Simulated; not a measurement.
# V_N (+1) in a 128-atom cell of AlN (P6_3mc)

Aim: the structure, spin and electronic states of V_N in AlN (P6_3mc) with charge +1. The model is a cell of 128 host atoms with 1 N taken out.

Calculated with an electronic-structure code; plane-wave PAW DFT, PBEsol; relaxation of all atoms of a supercell at fixed charge in a uniform background; PAW set soft_1.

## Step 1: Set-up

The cell holds 127 atoms: 64 Al and 63 N. Its edges and angles: a = 14.686 Å, b = 14.686 Å, c = 11.753 Å, α = 125.1°, β = 125.1°, γ = 94.5°. It derives from AlN (space group P6_3mc). Nearest the centre at fractional (0.554, 0.637, 0.750): Al102 at 1.89 Å, Al55 at 1.89 Å, Al117 at 1.89 Å, Al51 at 1.90 Å, N112 at 3.07 Å, N124 at 3.07 Å, N109 at 3.07 Å, N32 at 3.07 Å. The cell carries charge +1.

Known beforehand: the electronic dielectric constant, (4.50, 4.50, 4.73), and the static one, (8.20, 8.20, 9.74), computed on the host (DFPT, PBEsol).

The cell's shortest repeat is 11.8 Å.

## Step 2: Geometry, PBEsol

Each atom starts 0.04 Å or so off its site in a random direction: a symmetric start keeps its symmetry, and would miss off-centre moves and Jahn–Teller distortions. Forces are taken at one point at (¼, ¼, ¼). The cell holds 1 electron fewer than the neutral one, with a uniform background that keeps it neutral on the whole.

qp1.relax/input.yaml reads:

```yaml
crystal:
  lattice:
    - [-4.67041106, 2.69646303, 4.9836768]
    - [4.67041106, -2.69646303, 4.9836768]
    - [1.55680365, 2.69646308, -4.9836768]
  atoms:
    - { symbol: Al, position: [0.416184, 0.08285, 0.0] }
    - { symbol: Al, position: [0.416184, 0.58285, 0.5] }
    - { symbol: Al, position: [0.916184, 0.08285, 0.5] }
    - { symbol: Al, position: [0.916184, 0.58285, 0.0] }
    - { symbol: Al, position: [0.33285, 0.166184, 0.5] }
    - { symbol: Al, position: [0.33285, 0.666184, 0.0] }
    - { symbol: Al, position: [0.83285, 0.166184, 0.0] }
    - { symbol: Al, position: [0.83285, 0.666184, 0.5] }
    - { symbol: "N", position: [0.10715, 0.273816, 0.5] }
    - { symbol: "N", position: [0.10715, 0.773816, 0.0] }
    - { symbol: "N", position: [0.60715, 0.273816, 0.0] }
    - { symbol: "N", position: [0.60715, 0.773816, 0.5] }
    - { symbol: "N", position: [0.023816, 0.35715, 0.0] }
    - { symbol: "N", position: [0.023816, 0.85715, 0.5] }
    - { symbol: "N", position: [0.523816, 0.35715, 0.5] }
    - { symbol: "N", position: [0.523816, 0.85715, 0.0] }
  supercell: [2, 2, 2]
  defects: [{ vacancy: 120 }]
total_charge: 1
basis:
  ecutwfc: 420
  xc_grid: 2
hamiltonian:
  xc: pbesol
  pseudopotentials: { kind: paw, paw: { folder: soft_1 }, xc_functional: pbe }
kpoints:
  mp_grid: { grid: [1, 1, 1], shift: [0.25, 0.25, 0.25] }
scf:
  occupations: { method: fixed }
  max_iter: 80
output:
  forces: true
  charged_corrections:
    epsilon: [4.5, 4.5, 4.73]
    static_epsilon: [8.2, 8.2, 9.74]
    defect_position: [0.553575, 0.636908, 0.75]
relax:
  f_tol: 0.015
  max_steps: 60
  random_displacement: { amplitude: 0.04, seed: 5433 }
checkpoint:
  write: "../qp1.relax.run"
  compress: false
  write_wavefunctions: true
  write_every: 100000
```

Started as:

```console
> dft run input.yaml --threads 32 --pin off --max-ram 84787MiB --backend cuda --events-out ev --progress --plain --runs-dir out --max-vram 78GiB
```

Numbers of over 12 decimals in the logs are rounded to 6 here.

What it wrote:

```text
[... repeated set-up lines and file paths are left out, and long positions are rounded to six places ...]
Engine: dft, aarch64-unknown-linux-gnu
Pseudopotentials: kind: paw
Pseudopotential: Al, paw, valence charge 3, recommended cutoff 420 eV (normal), soft_1/Al.paw
Pseudopotential: N, paw, valence charge 5, recommended cutoff 420 eV (normal), soft_1/N.paw
Functional definition: PBEsol
  exchange = pbesol_x
  correlation = pbesol_c
[...]
Crystal: 127 atoms, lattice volume = 1338.931 Å³
Basis set: ecut = 420 eV, 26161 PW (Γ), exchange–correlation on 200×200×160 points (8 copies of the dense FFT grid, shifted against one another)
Bands: 380, of which v1, the nominal top of the filled ones, is band 253 counted from 1 (252 counted from 0)
Symmetry: 1 space group operations
k-points: 1
Non-local potential: Al, projectors of the file, l = 0: 2, l = 1: 2, l = 2: 1
Non-local potential: N, projectors of the file, l = 0: 2, l = 1: 2, l = 2: 1
PAW form: soft (Blöchl's): semilocal exchange-correlation on the pseudo side does not see the compensation charge
PAW frozen core: Al, regenerated for the run's functional, and the local potential with it (the file was generated under x = pbe(κ = 0.804, μ = 0.219515), c = pbe(β = 0.066725))
PAW frozen core: N, regenerated for the run's functional, and the local potential with it (the file was generated under x = pbe(κ = 0.804, μ = 0.219515), c = pbe(β = 0.066725))
PAW one-centre angular grid: Al, 110 points (default); XC on 64 Gauss nodes
PAW one-centre angular grid: N, 110 points (default); XC on 64 Gauss nodes
Initial density: superposition of atomic densities (chi_scale 0.1, normalization cell, long waves kept (reshape's long-wave potential 0.20 eV rms))
Initial wavefunctions: pseudopotential atomic-orbital guess
[...]
Functional: x = pbesol(κ = 0.804, μ = 0.123457), c = pbesol(β = 0.046)
SCF iter   1: F=—  HF=-57694.381424 eV  |Δ(HF+E_count)|=         —  Δρ=1.32e-1  dr2=2.88e2  Hψ=1185
preconditioner: auto → Resta (q_TF=auto, 2.320 Å⁻¹)  ε∞=3.6  [insulator: Δε(μ)=3.826 eV  Ē_g=14.135 eV  n_scr=288 (ndim 8)  ℏωp=22.8 eV  f_vac=0.000  ε∞_Penn≈3.6]
SCF iter   2: F=—  HF=-57610.055759 eV  |Δ(HF+E_count)|=    8.43e1  Δρ=4.52e-2  dr2=1.51e1  Hψ=817
[...]
SCF iter   9: F=-57605.560960 eV  HF=-57605.560961 eV  |Δ(HF+E_count)|=   3.00e-6  Δρ=8.62e-6  dr2=9.58e-7  Hψ=890
SCF 1 converged in 9 iterations: F = -57605.560960 eV  dr2 = 9.58e-7
  greatest PAW one-centre occupation: 0.790 electrons in one spin orbital (limit 2), on the N atom at site 108 (counted from 0), in its partial waves of l = 0
relax step   1: F+E_penalty+E_count = -57605.56096017 eV  Δ(F+E_penalty+E_count) = +0.000e0 eV  max|allowed force component| = 1.643e0 eV/Å  Δτ_max = 0.0000 Å  (9 SCF iters, dr2 threshold 5.63e-6 eV, accepted)
[... the SCF cycles and remarks between the steps are left out from here to the last step ...]
relax step   2: F+E_penalty+E_count = -57607.17569767 eV  Δ(F+E_penalty+E_count) = -1.615e0 eV  max|allowed force component| = 1.052e0 eV/Å  Δτ_max = 0.0721 Å  (6 SCF iters, dr2 threshold 1.00e-4 eV, accepted)
relax step   3: F+E_penalty+E_count = -57607.93608488 eV  Δ(F+E_penalty+E_count) = -7.604e-1 eV  max|allowed force component| = 8.067e-2 eV/Å  Δτ_max = 0.0447 Å  (5 SCF iters, dr2 threshold 6.91e-5 eV, accepted)
relax step   4: F+E_penalty+E_count = -57607.93930087 eV  Δ(F+E_penalty+E_count) = -3.216e-3 eV  max|allowed force component| = 2.965e-2 eV/Å  Δτ_max = 0.0106 Å  (5 SCF iters, dr2 threshold 4.07e-7 eV, accepted)
[...]
SCF iter   1: F=—  HF=-57607.939952 eV  |Δ(HF+E_count)|=         —  Δρ=1.02e-4  dr2=2.32e-4  Hψ=715
[...]
SCF iter   2: F=—  HF=-57607.939891 eV  |Δ(HF+E_count)|=   6.15e-5  Δρ=5.20e-5  dr2=5.18e-5  Hψ=389
SCF iter   3: F=—  HF=-57607.939467 eV  |Δ(HF+E_count)|=   4.24e-4  Δρ=1.79e-5  dr2=4.14e-6  Hψ=452
SCF iter   4: F=—  HF=-57607.939466 eV  |Δ(HF+E_count)|=   9.36e-7  Δρ=5.44e-6  dr2=3.80e-7  Hψ=515
SCF iter   5: F=-57607.939466 eV  HF=-57607.939466 eV  |Δ(HF+E_count)|=   6.40e-8  Δρ=1.28e-6  dr2=2.52e-8  Hψ=890
SCF 5 converged in 5 iterations: F = -57607.939466 eV  dr2 = 2.52e-8
relax step   5: F+E_penalty+E_count = -57607.93946559 eV  Δ(F+E_penalty+E_count) = -1.647e-4 eV  max|allowed force component| = 8.623e-3 eV/Å  Δτ_max = 0.0043 Å  (5 SCF iters, accepted)
[...]
NSCF: frozen V_eff on 1 k-points
the band table was solved once a step of the walk had ended and its energy, with any forces and stress, was formed, with the checks that follow a solve (2259 applications of the Hamiltonian). They found nothing against the state; [...]
SCF converged after 5 iterations
Free energy (F): -57607.939466 eV
Harris-Foulkes:  -57607.939466 eV  (|F-HF|=1.29e-8)
Internal energy: -57607.939466 eV  (E = F + TS)
E sigma→0 (E₀):  -57607.939466 eV
Fermi energy:    7.275269 eV
--- Per-component energies (eV) ---
  E_band       = 876.243682
  E_kinetic    = 9830.304330
  E_local      = -13474.269646  (includes V_loc(G=0)·N_el)
  E_nonlocal   = 2833.241246
  E_hartree    = 4966.068402
  E_xc         = -6199.359069
  E_vxc        = -6724.105204  (∫ρ·V_xc dr)
  E_paw        = -37018.014434  (= ΣΔE_a)
  E_vpaw       = -1521.115762  (= ΣTr[D̂ρ^β])
  E_aug_tail   = 0.052811  (compensation charges beyond the density's cutoff)
  E_ewald      = -18548.958230
  E_core_change = 2.995125  (= ΣΔE_core)
  E_smearing   = -0.000000  (= −TS)
  E_closure    = -0.000000  (closes the sum)
  E_deformation_potential = 17.062512  (in the stress; not in F)
  Σ components = -57607.939466   (vs F -57607.939466, Δ=0.00e0)
--- Forces (eV/Å), atoms counted from 1 ---
  atom   1  Al     0.00480686    -0.00142317     0.00224608
  atom   2  Al     0.00321904     0.00110243     0.00285205
  [... 4 atoms left out ...]
  [... 121 more lines of this table ...]
  max |Σ_I F_I| component: 1.04e-4 eV/Å
--- Charged-cell corrections in eV (Makov–Payne, q = +1.000 e, ε = [8.200, 8.200, 9.740]) ---
  F (periodic)     = -57607.939466  (uncorrected; the corrections below are reported, never added to it)
  E_corr1          = +0.216357  (monopole, q²α_M/2ε̄L, of the cell on which ε is isotropic)
  F Makov-Payne    = -57607.723109  (F + E_corr1; no measured alignment; for a localised charge, not one spread in a band: unchecked)
  no potential alignment in this run, which stands beside a crystal: run the host's input off dft write-host-input, and read the two finished runs by dft place-levels (neither reads a slab, a wire or a sheet, whose cell leaves a vacuum)
--- Band table (eV) ---
  k-point 0: bands = ["-7.9037", "-7.8782", "-7.5407", "-7.5059", "-7.4651", "-7.4279", "-7.1180", "-7.0919", "-6.8947", "-6.8905", [... rest cut ...]
--- Relaxed structure (5 steps of the walk, 5 accepted, 0 SCFs on fresh bases) ---
  F+E_penalty+E_count = -57607.93946559 eV   max|allowed force component| = 8.623e-3 eV/Å
  atoms:
    - { symbol: Al, position: [0.207940, 0.041162, -0.000629] }
    - { symbol: Al, position: [0.207436, 0.290221, 0.248392] }
    [... 4 atoms left out ...]
  [... 121 more lines of this table ...]
```

The job ended after 5 s (1 × NVIDIA GB200 with 32 threads of Arm Neoverse V2, shared host; peak memory 1.8 GiB).

Step by step:

```csv
step,energy less that of the first step (eV),largest force component (eV/Å)
1,0.0000,1.6429
2,-1.6147,1.0515
3,-2.3751,0.0807
4,-2.3783,0.0297
5,-2.3785,0.0086
```

The atoms that moved most (Å, from the sites as typed, ahead of the random displacement, the mean shift of all atoms taken out):

| atom | dx | dy | dz | length |
| --- | --- | --- | --- | --- |
| Al51 | 0.001 | 0.000 | -0.084 | 0.084 |
| Al117 | -0.037 | 0.022 | 0.005 | 0.043 |
| Al55 | 0.001 | -0.042 | 0.008 | 0.042 |
| Al102 | 0.036 | 0.020 | 0.008 | 0.042 |
| N126 | 0.009 | -0.005 | -0.017 | 0.020 |
| N112 | -0.010 | -0.005 | -0.014 | 0.018 |
| N94 | 0.000 | 0.000 | 0.018 | 0.018 |
| N124 | -0.001 | 0.011 | -0.014 | 0.018 |

The largest force component ends at 0.0086 eV/Å, within the tolerance of 0.015 eV/Å. The energy fell by 2.38 eV, counted from the randomly displaced start.

The atoms nearest to the centre after the run:

```
 atom  distance (Å)
Al102         1.933
Al117         1.933
 Al55         1.935
 Al51         1.986
 N126         3.053
 N112         3.056
  N94         3.057
 N124         3.057
 N109         3.059
  N32         3.060
Al114         3.093
 N107         3.102
 N108         3.102
  N90         3.103
  N12         3.105
 N106         3.105
```

## Step 3: A series in k-points

qp1.kg/input.yaml reads:

```yaml
crystal:
  checkpoint: "../qp1.relax.run"
  host: checkpoint
total_charge: 1
basis:
  ecutwfc: 420
  xc_grid: 2
hamiltonian:
  xc: hse06
  pseudopotentials: { kind: paw, paw: { folder: soft_1 } }
kpoints:
  mp_grid: { grid: [1, 1, 1] }
scf:
  occupations: { method: fixed }
  max_iter: 80
output:
  forces: true
  charged_corrections:
    epsilon: [4.5, 4.5, 4.73]
    static_epsilon: [8.2, 8.2, 9.74]
    defect_position: [0.553575, 0.636908, 0.75]
  eigenvalues: true
checkpoint:
  read: "../qp1.relax.run"
  write: "../qp1.kg.run"
  compress: false
  write_wavefunctions: false
  write_every: 100000
```

Single points on the same structure, on 1 × NVIDIA GB200 with 32 threads of Arm Neoverse V2, shared host:

| setting | threads | energy less the last (eV) | largest force (eV/Å) | SCF cycles | time | peak memory (GiB) |
| --- | --- | --- | --- | --- | --- | --- |
| 1x1x1 Gamma-centred | 32 | 0.7138 | 0.221 | 16 | 8.6 s | 1.9 |
| 1x1x1 shifted 0.25 0.25 0.25 | 32 | -0.2561 | 0.195 | 16 | 10 s | 3.5 |
| 2x2x2 Gamma-centred | 32 | 0.0009 | 0.202 | 16 | 43 s | 9.9 |
| 2x2x2 shifted 0.5 0.5 0.5 | 32 | 0.0000 | 0.202 | 17 | 34 s | 7.4 |

## Step 4: Summary of results

- charge: +1
- total moment: none, the run has no spin polarisation
- energy gained in the first finished relaxation of this state as set up: 2.38 eV, from the randomly displaced start
- largest displacement from the ideal sites: 0.08 Å
- atoms nearest to the centre: Al 1.93, Al 1.93, Al 1.94, Al 1.99, N 3.05, N 3.06, N 3.06, N 3.06, N 3.06, N 3.06, Al 3.09, N 3.10, N 3.10, N 3.10 Å

In words: At charge +1 the cell relaxes by 2.38 eV from its start (a figure that depends in part on that start) in its first finished relaxation; after the last one (PBEsol) atoms stand up to 0.08 Å from the ideal sites. The energy fell by 2.379 eV from the randomly displaced start; against the sites as typed, Al51 ends farthest off, by 0.08 Å, once the mean shift is taken out. The character of the states at the filling edge was not obtained, because no run with that analysis finished for this charge. Keep in mind: one k-point off the zone centre stands for the whole zone; PBEsol makes the gap too small and tends to spread out bound carriers.

[Logs are printed without paths, hosts, clocks, repeated set-up lines and the standing remarks that a program may print on its own settings, such as how far it seeks lower states.]

[Hosts, paths, dates, database ids (printed as entryN), source tags and the programs' standing remarks are cut or masked in the printed files.]

[A defect's name tells the site on which it was built; relaxed atoms can leave that site.]

[For some hosts the program warned that the k-mesh of the response run may be too coarse for force constants and the static dielectric constant; such warnings are not shown here.]
